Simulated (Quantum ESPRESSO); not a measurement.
# Te2Pt (Moncheite): phonons by level of theory

Aim: how far do the phonons of Te2Pt (Moncheite) hang on the functional and the potentials?

Calculated with Quantum ESPRESSO 7.5; DFT LDA, scalar-relativistic, plane waves, GBRV ultrasoft pseudopotentials.

The experiments to compare with:

For PtTe2, trigonal 1T (small single crystal), “Transport properties of semimetallic transition metal dichalcogenides” (2018, arxiv:1807.08227) gives, by single-crystal X-ray diffraction: lattice constant a 4.0257 Å [measurement temperature not stated]; lattice constant c 5.2235 Å [measurement temperature not stated].

For PtTe2, 1T CdI2-type trigonal (self-flux grown single crystal), “Lorentz-violating type-II Dirac fermions in transition metal dichalcogenide PtTe2” (2017, pmc:5557853) gives, by Raman spectroscopy: Raman mode (Eg) about 110 cm⁻¹ [measurement temperature not stated]; Raman mode (A1g) about 157 cm⁻¹ [measurement temperature not stated].

Report form: the programs' logs are mostly left out.

The database entry behind the starting cell differs from later determinations by our own check (about 0.4 % short, ideal inner coordinate), so it need not match the best structure at ambient conditions.

## (1) The structure

It takes space group P-3m1 (No. 164, trigonal). The conventional cell has a = 4.010 Å, b = 4.010 Å, c = 5.201 Å, α = 90.00°, β = 90.00°, γ = 120.00°. Te has 3 Pt at 2.66 Å nearest. Nearest to Pt lie 6 Te at 2.66 Å. Farther neighbours and most contacts between anions are not listed.

Coordinates:

```
Te Pt
1.0
     4.01000    0.00000    0.00000
    -2.00500    3.47276    0.00000
     0.00000    0.00000    5.20100
Te Pt
2 1
Direct
  0.33333 0.66667 0.25000
  0.66667 0.33333 0.75000
  0.00000 0.00000 0.00000
```

## (2) A first look

Before anything dear is run, a loose run with smearing shows whether this is a metal and how far the cell is from rest.

Contents of probe.in:

```
&CONTROL
  calculation = 'scf'
  prefix      = 'x'
  outdir      = './tmp'
  pseudo_dir  = './pseudo'
  tprnfor     = .true.
  tstress     = .true.
  verbosity   = 'high'
/
&SYSTEM
  ibrav       = 4
  celldm(1)   = 7.57780176
  celldm(3)   = 1.29700748
  nat         = 3
  ntyp        = 2
  ecutwfc     = 40.0
  ecutrho     = 240.0
  occupations = 'smearing'
  smearing    = 'gaussian'
  degauss     = 0.01
/
&ELECTRONS
  conv_thr         = 1.0d-07
  mixing_beta      = 0.7
  electron_maxstep = 100
/
ATOMIC_SPECIES
 Te    127.6000  Te.upf
 Pt    195.0840  Pt.upf
ATOMIC_POSITIONS crystal
 Te     0.333333333   0.666666667   0.250000000
 Te     0.666666667   0.333333333   0.750000000
 Pt     0.000000000   0.000000000   0.000000000
K_POINTS automatic
 6 6 4 0 0 0
```

Command:

```
$ OMP_NUM_THREADS=1 mpirun -n 4 pw.x -nk 4 -in probe.in > probe.out
```

Elapsed: 3.9 s, on 4 MPI ranks of Arm Neoverse V2, shared host; 15 s of CPU time.

Numbers from this step:

* volume per atom: 24.14 Å³
* pressure: 3.105 GPa
* gap on the k-mesh: 0 eV

No gap opens on this mesh, so smearing is kept; the start stands at 3.1 GPa.

## (3) Relaxation

The relaxation runs at a cutoff a fifth above that of the response, since stress converges more slowly with the basis than frequencies do. Forces and stress are brought to rest with tight thresholds.

Contents of relax.in:

```
&CONTROL
  calculation   = 'vc-relax'
  prefix        = 'x'
  outdir        = './tmp'
  pseudo_dir    = './pseudo'
  tprnfor       = .true.
  tstress       = .true.
  forc_conv_thr = 2.0d-05
  etot_conv_thr = 1.0d-07
  nstep         = 40
/
&SYSTEM
  ibrav       = 4
  celldm(1)   = 7.57780176
  celldm(3)   = 1.29700748
  nat         = 3
  ntyp        = 2
  ecutwfc     = 48
  ecutrho     = 288.0
  occupations = 'smearing'
  smearing    = 'mv'
  degauss     = 0.02
/
&ELECTRONS
  conv_thr         = 1.0d-11
  mixing_beta      = 0.7
  electron_maxstep = 100
/
&IONS
/
&CELL
  press_conv_thr = 0.2
/
ATOMIC_SPECIES
 Te    127.6000  Te.upf
 Pt    195.0840  Pt.upf
ATOMIC_POSITIONS crystal
 Te     0.333333333   0.666666667   0.250000000
 Te     0.666666667   0.333333333   0.750000000
 Pt     0.000000000   0.000000000   0.000000000
K_POINTS automatic
 12 12 8 0 0 0
```

Command:

```
$ OMP_NUM_THREADS=1 mpirun -n 4 pw.x -nk 4 -in relax.in > relax.out
```

Elapsed: 5.2 min, on 4 MPI ranks.

The steps of the relaxation:

| step | energy less that of the first step (eV) | largest force (eV/Å) | pressure (GPa) | volume (Å³) |
| --- | --- | --- | --- | --- |
| 1 | 0.0000 | 0.8387 | 3.27 | 72.43 |
| 2 | -0.0356 | 0.4268 | 0.26 | 73.64 |
| 3 | -0.0447 | 0.2243 | -0.88 | 73.90 |
| 4 | -0.0519 | 0.0745 | -1.33 | 73.64 |
| 5 | -0.0599 | 0.0754 | -1.16 | 72.71 |
| 6 | -0.0631 | 0.0895 | -0.48 | 71.93 |
| 7 | -0.0644 | 0.0391 | 0.06 | 71.56 |
| 8 | -0.0651 | 0.0051 | 0.30 | 71.43 |
| 9 | -0.0658 | 0.0303 | 0.33 | 71.38 |
| 10 | -0.0661 | 0.0226 | 0.17 | 71.41 |
| 11 | -0.0662 | 0.0062 | 0.03 | 71.45 |
| 12 | -0.0662 | 0.0005 | 0.00 | 71.46 |
| 13 | -0.0662 | 0.0000 | 0.00 | 71.46 |
| 14 | -0.0662 | 0.0004 | 0.00 | 71.46 |
| 15 | -0.0660 | 0.0004 | -0.01 | 71.46 |

| conventional cell, symmetrised | before | after | change |
| --- | --- | --- | --- |
| a (Å) | 4.010 | 4.033 | +0.6 % |
| b (Å) | 4.010 | 4.033 | +0.6 % |
| c (Å) | 5.201 | 5.074 | -2.4 % |
| volume (Å³/atom) | 24.14 | 23.82 | -1.3 % |

The atoms that moved most (Å, as changes of fractional coordinates times the final cell):

| atom | dx | dy | dz | length |
| --- | --- | --- | --- | --- |
| Te2 | 0.000 | 0.000 | -0.083 | 0.083 |
| Te1 | 0.000 | 0.000 | 0.083 | 0.083 |

Final coordinates:

```cif
data_structure
_symmetry_space_group_name_H-M 'P 1'
_symmetry_Int_Tables_number 1
_cell_length_a 4.0328
_cell_length_b 4.0328
_cell_length_c 5.0739
_cell_angle_alpha 90.000
_cell_angle_beta 90.000
_cell_angle_gamma 120.000
_cell_volume 71.46
loop_
_atom_site_label
_atom_site_type_symbol
_atom_site_fract_x
_atom_site_fract_y
_atom_site_fract_z
_atom_site_occupancy
Te1 Te 0.33333 0.66667 0.26628 1
Te2 Te 0.66667 0.33333 0.73372 1
Pt3 Pt 0.00000 0.00000 0.00000 1
```

The last row of the table of steps is pw.x's closing run on a basis chosen anew for the final cell, so its energy can jump.

Numbers from this step:

```yaml
volume_per_atom: 23.82 Å³
pressure: -0.005 GPa
```

The volume changes by -1.3 % from the cell with which this run began.

## (4) Self-consistent run for the response

The response is built on this ground state, so it is converged far tighter than an energy would need. Smearing stays on, as the first look found no gap above 0.3 eV.

Contents of scf.in:

```
&CONTROL
  calculation = 'scf'
  prefix      = 'x'
  outdir      = './tmp'
  pseudo_dir  = './pseudo'
  tprnfor     = .true.
  tstress     = .true.
/
&SYSTEM
  ibrav       = 4
  celldm(1)   = 7.62089643
  celldm(3)   = 1.25816731
  nat         = 3
  ntyp        = 2
  ecutwfc     = 40.0
  ecutrho     = 240.0
  occupations = 'smearing'
  smearing    = 'mv'
  degauss     = 0.02
/
&ELECTRONS
  conv_thr         = 1.0d-12
  mixing_beta      = 0.7
  electron_maxstep = 100
/
ATOMIC_SPECIES
 Te    127.6000  Te.upf
 Pt    195.0840  Pt.upf
ATOMIC_POSITIONS crystal
 Te     0.333333333   0.666666667   0.266282634
 Te     0.666666667   0.333333333   0.733717366
 Pt     0.000000000   0.000000000   0.000000000
K_POINTS automatic
 12 12 8 0 0 0
```

Command:

```
$ OMP_NUM_THREADS=1 mpirun -n 4 pw.x -nk 4 -in scf.in > scf.out
```

Run time: 22 s. Hardware: 4 MPI ranks; 87 s of CPU time.

Read from the output:

| Quantity | Value |
| --- | --- |
| pressure | -0.161 GPa |

The cell stands at -0.16 GPa, close enough for phonons.

## (5) Linear response at Γ

At q = 0 one unit cell holds all displacements; symmetry groups them into irreducible representations that are solved one by one. With smeared occupations no response to a homogeneous field can be asked.

Contents of ph.in:

```
phonons
&INPUTPH
  prefix       = 'x'
  outdir       = './tmp'
  fildyn       = 'g.dyn'
  tr2_ph       = 1.0d-18
  alpha_mix(1) = 0.4
  nmix_ph      = 8
/
0.000000000000 0.000000000000 0.000000000000
```

Command:

```
$ OMP_NUM_THREADS=1 mpirun -n 4 ph.x -nk 4 -in ph.in > ph.out
```

It took 8.5 min on 4 MPI ranks.

Read from the output:

* largest acoustic frequency at the zone centre before the sum rule: -5.33 cm⁻¹
* highest optical zone-centre mode (no LO-TO term): 176.9 cm⁻¹
* lowest optical zone-centre mode: 109.4 cm⁻¹

The acoustic modes at Γ come out as far as 5.3 cm⁻¹ from zero, where they should vanish, a small numerical error.

## (6) Modes with the sum rule

A rigid shift of the crystal must cost nothing, but grids and finite bases break this; the acoustic sum rule is imposed before the matrix is diagonalised again.

Contents of dynmat.in:

```
&INPUT
  fildyn = 'g.dyn'
  asr    = 'crystal'
  fileig = 'dynmat.eig'
/
```

Command:

```
$ dynmat.x -in dynmat.in > dynmat.out
```

Run time: 0.47 s. Hardware: 1 thread.

Numbers from this step:

* highest optical zone-centre mode (no LO-TO term): 176.8 cm⁻¹

Unit eigenvectors of the mass-weighted matrix after the sum rule; no LO-TO term. Modes at Γ, with each element's share of the kinetic energy:

| mode | frequency (cm⁻¹) | symmetry | Te % | Pt % |
| --- | --- | --- | --- | --- |
| 1 | 0.0 | acoustic | 57 | 43 |
| 2 | 0.0 | acoustic | 57 | 43 |
| 3 | 0.0 | acoustic | 57 | 43 |
| 4 | 109.4 | Eg | 100 | 0 |
| 5 | 109.4 | Eg | 100 | 0 |
| 6 | 157.8 | A1g | 100 | 0 |
| 7 | 166.4 | A2u | 43 | 57 |
| 8 | 176.8 | Eu | 43 | 57 |
| 9 | 176.8 | Eu | 43 | 57 |

Displacements in mode 5 (109.4 cm⁻¹), the largest set to 1:
```
Te1 -0.03  1.00  0.00
Te2  0.03 -1.00  0.00
Pt3  0.00  0.00  0.00
```

Displacements in mode 8 (176.8 cm⁻¹), the largest set to 1:
```
Te1 -0.02 -0.76  0.00
Te2 -0.02 -0.76  0.00
Pt3  0.02  1.00  0.00
```

The rule moves no optical mode by more than 0.1 cm⁻¹.

## (7) Relaxation, PBE, GBRV ultrasoft

Each level has its own equilibrium cell, and frequencies belong to that cell.

The potential files change with the level, under the same file names as before.

This step: DFT PBE, scalar-relativistic, plane waves, GBRV ultrasoft pseudopotentials (Quantum ESPRESSO 7.5).

relax.in, as its differences from that of step 3:

```diff
@@ -13,4 +13,4 @@
   ibrav       = 4
-  celldm(1)   = 7.57780176
-  celldm(3)   = 1.29700748
+  celldm(1)   = 7.62089643
+  celldm(3)   = 1.25816731
   nat         = 3
@@ -37,4 +37,4 @@
 ATOMIC_POSITIONS crystal
- Te     0.333333333   0.666666667   0.250000000
- Te     0.666666667   0.333333333   0.750000000
+ Te     0.333333333   0.666666667   0.266282634
+ Te     0.666666667   0.333333333   0.733717366
  Pt     0.000000000   0.000000000   0.000000000
```

Command:

```
$ OMP_NUM_THREADS=1 mpirun -n 4 pw.x -nk 4 -in relax.in > relax.out
```

Elapsed: 5.3 min, on 4 MPI ranks; 21 min of CPU time.

Relaxation path:

| step | energy less that of the first step (eV) | largest force (eV/Å) | pressure (GPa) | volume (Å³) |
| --- | --- | --- | --- | --- |
| 1 | 0.0000 | 0.3216 | 6.53 | 71.46 |
| 2 | -0.0670 | 0.0598 | 2.30 | 73.87 |
| 3 | -0.0792 | 0.1979 | 0.42 | 75.27 |
| 4 | -0.0823 | 0.2019 | -0.06 | 75.80 |
| 5 | -0.0855 | 0.1715 | -0.30 | 76.25 |
| 6 | -0.0892 | 0.1050 | -0.38 | 76.73 |
| 7 | -0.0919 | 0.0079 | -0.19 | 77.26 |
| 8 | -0.0924 | 0.0326 | -0.06 | 77.30 |
| 9 | -0.0929 | 0.0473 | 0.11 | 77.31 |
| 10 | -0.0933 | 0.0367 | 0.18 | 77.32 |
| 11 | -0.0935 | 0.0145 | 0.11 | 77.37 |
| 12 | -0.0935 | 0.0015 | 0.03 | 77.42 |
| 13 | -0.0935 | 0.0004 | 0.00 | 77.44 |
| 14 | -0.0935 | 0.0002 | 0.00 | 77.44 |
| 15 | -0.0963 | 0.0004 | 0.05 | 77.44 |

| conventional cell, symmetrised | before | after | change |
| --- | --- | --- | --- |
| a (Å) | 4.033 | 4.103 | +1.7 % |
| b (Å) | 4.033 | 4.103 | +1.7 % |
| c (Å) | 5.074 | 5.313 | +4.7 % |
| volume (Å³/atom) | 23.82 | 25.81 | +8.4 % |

The atoms that moved most (Å, as changes of fractional coordinates times the final cell):

| atom | dx | dy | dz | length |
| --- | --- | --- | --- | --- |
| Te1 | 0.000 | 0.000 | -0.045 | 0.045 |
| Te2 | 0.000 | 0.000 | 0.045 | 0.045 |

The relaxed structure:

```
Te Pt
1.0
     4.10261    0.00000    0.00000
    -2.05131    3.55297    0.00000
     0.00000    0.00000    5.31292
Te Pt
2 1
Direct
  0.33333 0.66667 0.25775
  0.66667 0.33333 0.74225
  0.00000 0.00000 0.00000
```

Numbers from this step:

```
volume per atom : 25.81 Å³
pressure        : 0.05467 GPa
```

The volume changes by +8.4 % from the cell with which this run began.

## (8) Ground state, PBE, GBRV ultrasoft

scf.in, as its differences from that of step 4:

```diff
@@ -10,4 +10,4 @@
   ibrav       = 4
-  celldm(1)   = 7.62089643
-  celldm(3)   = 1.25816731
+  celldm(1)   = 7.75281611
+  celldm(3)   = 1.29500831
   nat         = 3
@@ -29,4 +29,4 @@
 ATOMIC_POSITIONS crystal
- Te     0.333333333   0.666666667   0.266282634
- Te     0.666666667   0.333333333   0.733717366
+ Te     0.333333333   0.666666667   0.257751994
+ Te     0.666666667   0.333333333   0.742248006
  Pt     0.000000000   0.000000000   0.000000000
```

Command:

```
$ OMP_NUM_THREADS=1 mpirun -n 4 pw.x -nk 4 -in scf.in > scf.out
```

The job ended after 23 s (4 MPI ranks).

Read from the output:

- pressure: -0.1037 GPa

## (9) Zone-centre response, PBE, GBRV ultrasoft

It starts from a fresh copy of the ground state of step 8.

ph.in is that of step 5.

Command:

```
$ OMP_NUM_THREADS=1 mpirun -n 4 ph.x -nk 4 -in ph.in > ph.out
```

Run time: 9.5 min. Hardware: 4 MPI ranks.

This step gave:

```
largest acoustic frequency at the zone centre before the sum rule : -2.72 cm⁻¹
highest optical zone-centre mode (no LO-TO term)                  : 164.7 cm⁻¹
lowest optical zone-centre mode                                   : 101.3 cm⁻¹
```

The acoustic modes at Γ come out as far as 2.7 cm⁻¹ from zero, where they should vanish, a small numerical error.

## (10) Zone-centre analysis, PBE, GBRV ultrasoft

dynmat.in is that of step 6.

Command:

```
$ dynmat.x -in dynmat.in > dynmat.out
```

Run time: 0.47 s. Hardware: 1 thread.

Unit eigenvectors of the mass-weighted matrix after the sum rule; no LO-TO term. Modes at Γ, with each element's share of the kinetic energy:

| mode | frequency (cm⁻¹) | symmetry | Te % | Pt % |
| --- | --- | --- | --- | --- |
| 1 | 0.0 | acoustic | 57 | 43 |
| 2 | 0.0 | acoustic | 57 | 43 |
| 3 | 0.0 | acoustic | 57 | 43 |
| 4 | 101.3 | Eg | 100 | 0 |
| 5 | 101.3 | Eg | 100 | 0 |
| 6 | 142.4 | A1g | 100 | 0 |
| 7 | 158.2 | A2u | 43 | 57 |
| 8 | 164.7 | Eu | 43 | 57 |
| 9 | 164.7 | Eu | 43 | 57 |

With PBE and GBRV ultrasoft the highest optical mode lies at 165 cm⁻¹, -6.9 % from the first level, in a cell 8.4 % larger.

## (11) A frozen mode, PBE, GBRV ultrasoft

The atoms are moved along one mode, by 0.015 Å at most in any Cartesian component, and the restoring forces give its frequency without the response code: a check of the response kernel of this functional.

Contents of frozen.in:

```
&CONTROL
  calculation = 'scf'
  prefix      = 'x'
  outdir      = './tmp'
  pseudo_dir  = './pseudo'
  tprnfor     = .true.
/
&SYSTEM
  ibrav       = 4
  celldm(1)   = 7.75281611
  celldm(3)   = 1.29500831
  nat         = 3
  ntyp        = 2
  ecutwfc     = 40.0
  ecutrho     = 240.0
  occupations = 'smearing'
  smearing    = 'mv'
  degauss     = 0.02
/
&ELECTRONS
  conv_thr         = 1.0d-11
  mixing_beta      = 0.7
  electron_maxstep = 100
/
ATOMIC_SPECIES
 Te    127.6000  Te.upf
 Pt    195.0840  Pt.upf
ATOMIC_POSITIONS crystal
 Te     0.330538455   0.666666667   0.257751994
 Te     0.663871788   0.333333333   0.742248006
 Pt     0.003656206   0.000000000   0.000000000
K_POINTS automatic
 12 12 8 0 0 0
```

Command:

```
$ OMP_NUM_THREADS=1 mpirun -n 4 pw.x -nk 4 -in frozen.in > frozen.out
```

It took 50 s on 4 MPI ranks.

Read from the output:

```
frequency from the forces      : 164.7 cm⁻¹
frequency from linear response : 164.7 cm⁻¹
```

The forces give 164.7 cm⁻¹ against 164.7 cm⁻¹ from linear response after the sum rule.

## (12) Check by a frozen phonon, PBE, GBRV ultrasoft

frozen.in, as its differences from that of step 11:

```diff
@@ -28,5 +28,5 @@
 ATOMIC_POSITIONS crystal
- Te     0.330538455   0.666666667   0.257751994
- Te     0.663871788   0.333333333   0.742248006
- Pt     0.003656206   0.000000000   0.000000000
+ Te     0.334488639   0.670888490   0.257751994
+ Te     0.665511361   0.329111510   0.742248006
+ Pt     0.000000000   0.000000000   0.000000000
 K_POINTS automatic
```

The job ended after 91 s (4 MPI ranks).

Read from the output:

```
frequency from the forces      : 100.5 cm⁻¹
frequency from linear response : 101.3 cm⁻¹
```

The forces give 100.5 cm⁻¹ against 101.3 cm⁻¹ from linear response after the sum rule.

## (13) Relaxing the cell and atoms, PBEsol, GBRV ultrasoft

The potential files change with the level, under the same file names as before.

This step: DFT PBEsol, scalar-relativistic, plane waves, GBRV ultrasoft pseudopotentials (Quantum ESPRESSO 7.5).

relax.in is that of step 7.

Command:

```
$ OMP_NUM_THREADS=1 mpirun -n 4 pw.x -nk 4 -in relax.in > relax.out
```

Run time: 4.6 min. Hardware: 4 MPI ranks; 18 min of CPU time.

Relaxation path:

| step | energy less that of the first step (eV) | largest force (eV/Å) | pressure (GPa) | volume (Å³) |
| --- | --- | --- | --- | --- |
| 1 | 0.0000 | 0.1158 | 1.90 | 71.46 |
| 2 | -0.0058 | 0.0039 | 0.64 | 72.16 |
| 3 | -0.0066 | 0.0483 | 0.07 | 72.52 |
| 4 | -0.0068 | 0.0456 | 0.00 | 72.59 |
| 5 | -0.0069 | 0.0382 | -0.02 | 72.64 |
| 6 | -0.0070 | 0.0251 | -0.03 | 72.70 |
| 7 | -0.0071 | 0.0041 | -0.01 | 72.77 |
| 8 | -0.0071 | 0.0025 | 0.00 | 72.78 |
| 9 | -0.0071 | 0.0052 | 0.01 | 72.79 |
| 10 | -0.0071 | 0.0056 | 0.01 | 72.80 |
| 11 | -0.0071 | 0.0027 | 0.01 | 72.81 |
| 12 | -0.0071 | 0.0007 | 0.00 | 72.81 |
| 13 | -0.0071 | 0.0000 | 0.00 | 72.81 |
| 14 | -0.0076 | 0.0001 | 0.01 | 72.81 |

| conventional cell, symmetrised | before | after | change |
| --- | --- | --- | --- |
| a (Å) | 4.033 | 4.056 | +0.6 % |
| b (Å) | 4.033 | 4.056 | +0.6 % |
| c (Å) | 5.074 | 5.111 | +0.7 % |
| volume (Å³/atom) | 23.82 | 24.27 | +1.9 % |

The relaxed structure:

```
CELL_PARAMETERS angstrom
4.05579 0.00000 0.00000
-2.02789 3.51242 0.00000
0.00000 0.00000 5.11102
ATOMIC_POSITIONS crystal
Te 0.33333 0.66667 0.26520
Te 0.66667 0.33333 0.73480
Pt 0.00000 0.00000 0.00000
```

Read from the output:

| Item | Value |
| --- | --- |
| volume per atom | 24.27 Å³ |
| pressure | 0.01100 GPa |

The volume changes by +1.9 % from the cell with which this run began.

## (14) Ground state, PBEsol, GBRV ultrasoft

scf.in, as its differences from that of step 8:

```diff
@@ -10,4 +10,4 @@
   ibrav       = 4
-  celldm(1)   = 7.75281611
-  celldm(3)   = 1.29500831
+  celldm(1)   = 7.66433086
+  celldm(3)   = 1.26017783
   nat         = 3
@@ -29,4 +29,4 @@
 ATOMIC_POSITIONS crystal
- Te     0.333333333   0.666666667   0.257751994
- Te     0.666666667   0.333333333   0.742248006
+ Te     0.333333333   0.666666667   0.265198048
+ Te     0.666666667   0.333333333   0.734801952
  Pt     0.000000000   0.000000000   0.000000000
```

Command:

```
$ OMP_NUM_THREADS=1 mpirun -n 4 pw.x -nk 4 -in scf.in > scf.out
```

It took 23 s on 4 MPI ranks.

Numbers from this step:

```
pressure : -0.1473 GPa
```

(Part 1 of 2 ends here.)

[Host names and launcher messages were left out of these logs when they were recorded.]

[Logs are printed without paths, hosts, clocks, repeated set-up lines and the standing remarks that a program may print on its own settings, such as how far it seeks lower states.]

[Hosts, paths, dates, database ids (printed as entryN), source tags and the programs' standing remarks are cut or masked in the printed files.]
